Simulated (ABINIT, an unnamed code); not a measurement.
# MoSe2 (P6_3/mmc): G0W0 with ABINIT, start to end

Wanted: ground state, empty states, screening and self-energy for MoSe2 (P6_3/mmc).

Method: PBE and many-body steps on it, plane waves, in ABINIT 10.8.3.

Report form: the programs' logs are mostly left out.

The database entry behind the starting cell has ideal inner coordinates that were not refined, so it need not match the best structure at ambient conditions.

## 1. The starting structure

It takes space group P6_3/mmc (No. 194, hexagonal). The conventional cell has a = 3.288 Å, b = 3.288 Å, c = 12.900 Å, α = 90.00°, β = 90.00°, γ = 120.00°. Nearest to Mo lie 6 Se at 2.49 Å. Se has 3 Mo at 2.49 Å nearest. Farther neighbours and most contacts between anions are not listed.

Structure file:

```cif
data_structure
_symmetry_space_group_name_H-M 'P 1'
_symmetry_Int_Tables_number 1
_cell_length_a 3.2880
_cell_length_b 3.2880
_cell_length_c 12.9000
_cell_angle_alpha 90.000
_cell_angle_beta 90.000
_cell_angle_gamma 120.000
_cell_volume 120.78
loop_
_atom_site_label
_atom_site_type_symbol
_atom_site_fract_x
_atom_site_fract_y
_atom_site_fract_z
_atom_site_occupancy
Mo1 Mo 0.33333 0.66667 0.25000 1
Mo2 Mo 0.66667 0.33333 0.75000 1
Se3 Se 0.33333 0.66667 0.62500 1
Se4 Se 0.66667 0.33333 0.12500 1
Se5 Se 0.33333 0.66667 0.87500 1
Se6 Se 0.66667 0.33333 0.37500 1
```

The cell and positions come from the Crystallography Open Database and are kept as given unless a step says otherwise.

## 2. Ground state

This step: ABINIT 10.8.3; DFT, PBE, plane waves, norm-conserving pseudopotentials.

The ground-state density comes first.

run.abi reads:

```
acell 3*1.0 Angstrom
rprim 
  3.287999999975 0.000000000006 0.000000000000
  -1.643999999993 2.847491527619 0.000000000000
  0.000000000000 0.000000000000 12.900000000000
ntypat 2
znucl 42 34
natom 6
typat 1 1 2 2 2 2
xred 
  0.333333333333 0.666666666667 0.250000000000
  0.666666666667 0.333333333333 0.750000000000
  0.333333333333 0.666666666667 0.625000000000
  0.666666666667 0.333333333333 0.125000000000
  0.333333333333 0.666666666667 0.875000000000
  0.666666666667 0.333333333333 0.375000000000
pp_dirpath "pseudos"
pseudos "Mo.upf, Se.upf"
ecut 48
ngkpt 6 6 2
nshiftk 1
shiftk 0 0 0
kptopt 1
chksymbreak 0
nband 69
occopt 1
tolvrs 1e-08
nstep 60
prtwf 0
optforces 0
optstress 0
indata_prefix "in"
outdata_prefix "out"
tmpdata_prefix "tmp"
```

Run with:

```console
$ OMP_NUM_THREADS=1 mpirun -n 4 abinit run.abi > log
```

It took 3.5 min on 4 MPI ranks of Arm Neoverse V1, shared host; peak memory 0.74 GiB.

Numbers from this step:

```yaml
total_energy: -40646.9169 eV
gap: 0.8933 eV
k_of_the_valence_top: 0, 0, 0
k_of_the_conduction_bottom: 0.3333, 0.3333, 0
least_direct_gap: 1.376 eV
```

The gap is indirect, with the least direct gap 0.48 eV higher.

## 3. Empty states on the mesh, 3×3×1 mesh, 299 bands

The sums over transitions need many empty states on a uniform mesh; this step solves for them.

run.abi: that of step 2 with these lines changed.

```diff
@@ -19,3 +19,3 @@
 ecut 48
-ngkpt 6 6 2
+ngkpt 3 3 1
 nshiftk 1
@@ -24,9 +24,10 @@
 chksymbreak 0
-nband 69
-occopt 1
-tolvrs 1e-08
+iscf -2
+irdden 1
+istwfk *1
+nband 299
+nbdbuf 26
+tolwfr 1e-09
 nstep 60
-prtwf 0
-optforces 0
-optstress 0
+prtvol 0
 indata_prefix "in"
```

Run with:

```console
$ OMP_NUM_THREADS=1 mpirun -n 3 abinit run.abi > log
```

It took 3.9 min on 3 MPI ranks; peak memory 0.5 GiB.

This step gave:

```
gap                                                           : 0.8933 eV
k of the valence top                                          : 0, 0, 0
k of the conduction bottom                                    : 0.3333, 0.3333, 0
least direct gap                                              : 1.376 eV
k points computed                                             : 3
lowest point of the top converged band, above the valence top : 71.0868 eV
```

On this mesh the gap is 0.893 eV.

## 4. Screening, 3×3×1 mesh, 273 bands, screening to 174.2 eV

The RPA dielectric matrix is built and inverted for each q.

This step: RPA screening on PBE, plane waves, norm-conserving pseudopotentials.

run.abi: that of step 3 with these lines changed.

```diff
@@ -24,10 +24,11 @@
 chksymbreak 0
-iscf -2
-irdden 1
 istwfk *1
-nband 299
-nbdbuf 26
-tolwfr 1e-09
-nstep 60
-prtvol 0
+occopt 1
+irdwfk 1
+optdriver 3
+nband 273
+ecuteps 6.4
+inclvkb 2
+awtr 1
+symchi 1
 indata_prefix "in"
```

Run with:

```console
$ OMP_NUM_THREADS=1 mpirun -n 4 abinit run.abi > log
```

It took 3.5 min on 4 MPI ranks; peak memory 2.3 GiB.

This step gave:

* ε∞ with local fields, on this mesh, along the program's q direction: 18.51
* the same without local fields: 21.03
* plasma frequency: 37.62 eV
* plane waves in the screening matrix: 663

Local fields lower ε∞ by 12 %. On a Γ-centred mesh this coarse the value itself is usually too large, while a short band sum pulls it down.

## 5. Self-energy, 3×3×1 mesh, 273 bands, screening to 174.2 eV

The self-energy is evaluated for the states that the input lists, and the levels follow from it, in one-shot runs by the linearised quasiparticle equation.

This step: G0W0 on PBE, plane waves, norm-conserving pseudopotentials.

run.abi: that of step 4 with these lines changed.

```diff
@@ -27,8 +27,17 @@
 irdwfk 1
-optdriver 3
+optdriver 4
 nband 273
+gwcalctyp 0
+ecutsigx 48
+symsigma 1
+nkptgw 2
+kptgw 
+  0.0000000000 0.0000000000 0.0000000000
+  0.3333333333 0.3333333333 0.0000000000
+bdgw 
+  61 64
+  61 64
 ecuteps 6.4
-inclvkb 2
-awtr 1
-symchi 1
+irdscr 1
+ppmodel 1
 indata_prefix "in"
```

Run time: 48 s. Hardware: 4 MPI ranks; peak memory 1.8 GiB.

Numbers from this step:

```
G0W0 gap on the points computed              : 1.455 eV
starting gap on the mesh                     : 0.8933 eV
k of the valence top                         : 0, 0, 0
k of the conduction bottom                   : 0.3333, 0.3333, 0
Z at the valence top                         : 0.783
Z at the conduction bottom                   : 0.776
least direct G0W0 gap on the computed points : 1.935 eV
```

The gap on the mesh goes from 0.89 eV to 1.46 eV, a correction of +0.56 eV.

Limits: finite bands, cutoff and mesh; no spin-orbit coupling; coarse k mesh. v1 is the top filled band, c1 the lowest empty one. The levels before and after the correction (eV, zero at the valence-band top of each column):

|  | conduction bottom | valence top |
| --- | --- | --- |
| Kohn-Sham | 0.89 | 0.00 |
| G0W0 | 1.46 | 0.00 |

|  | level | energy (eV) |
| --- | --- | --- |
| Kohn-Sham | Γ v2 | -0.875 |
| Kohn-Sham | Γ v1 | 0.000 |
| Kohn-Sham | Γ c1-c2 | 2.414 |
| Kohn-Sham | (0.333 0.333 0) v2 | -0.656 |
| Kohn-Sham | (0.333 0.333 0) v1 | -0.482 |
| Kohn-Sham | (0.333 0.333 0) c1-c2 | 0.893 |
| G0W0 | Γ v2 | -1.261 |
| G0W0 | Γ v1 | 0.000 |
| G0W0 | Γ c1-c2 | 2.877 |
| G0W0 | (0.333 0.333 0) v2 | -0.697 |
| G0W0 | (0.333 0.333 0) v1 | -0.480 |
| G0W0 | (0.333 0.333 0) c1-c2 | 1.455 |

## 6. Where the time went

Times are wall times on the hardware named with each run, good to a factor of about two.

| step | time | share | memory (GiB) |
| --- | --- | --- | --- |
| ground state | 3.5 min | 30 % | 0.74 |
| empty states on the mesh | 3.9 min | 33 % | 0.5 |
| screening | 3.5 min | 30 % | 2.3 |
| self-energy | 48 s | 7 % | 1.8 |

## 7. What came out

- PBE gap: 0.89 eV, indirect
- G0W0 gap on the mesh: 1.46 eV
- GW settings: 3×3×1 mesh, 273 bands, screening to 174.2 eV, Godby-Needs plasmon pole
- known limits: not at the basis limit; no spin-orbit coupling; coarse k mesh

In words: G0W0 moves the gap on the mesh from 0.89 eV to 1.46 eV (+0.56 eV), with Z of 0.78 and 0.78 at the edges. Local fields lower the RPA ε∞ on this mesh from 21.03 to 18.51; a Γ-centred mesh this coarse tends to raise both, most where the direct gap is narrow, while a short band sum lowers them. Only 2 of the mesh's irreducible points were corrected, so a valley elsewhere could overtake. Bands and cutoff are finite, so the gap is not at the basis limit. The miss can reach some tenths of an eV and take either sign; the mesh is an error of its own. In the G0W0 run levels were corrected at 2 k points alone, so a gap called «on the mesh» is the least over those, and an edge elsewhere would be missed. The 3×3×1 mesh is coarse for this cell, which bears on the long-range parts of exchange and screening. The many-body steps are scalar-relativistic: spin-orbit coupling is not in them.

[Paths, hosts, dates, memory and timing lines, banners, echoed tables and standing remarks are left out of the program output.]

[Logs are printed without paths, hosts, clocks, repeated set-up lines and the standing remarks that a program may print on its own settings, such as how far it seeks lower states.]

[Runs of the session that timed out or met a known fault of the program may be left out.]

[Hosts, paths, dates, database ids (printed as entryN), source tags and the programs' standing remarks are cut or masked in the printed files.]

[G0W0 gaps are taken among the corrected bands and points alone; a level outside them can change the order at an edge.]

[Where the unnamed code stands beside ABINIT at settings called matched, ABINIT's density can come from a denser mesh and the files from another edition; pairs whose starting gaps differed by over 0.03 eV were left out, so agreement reads better than it is.]
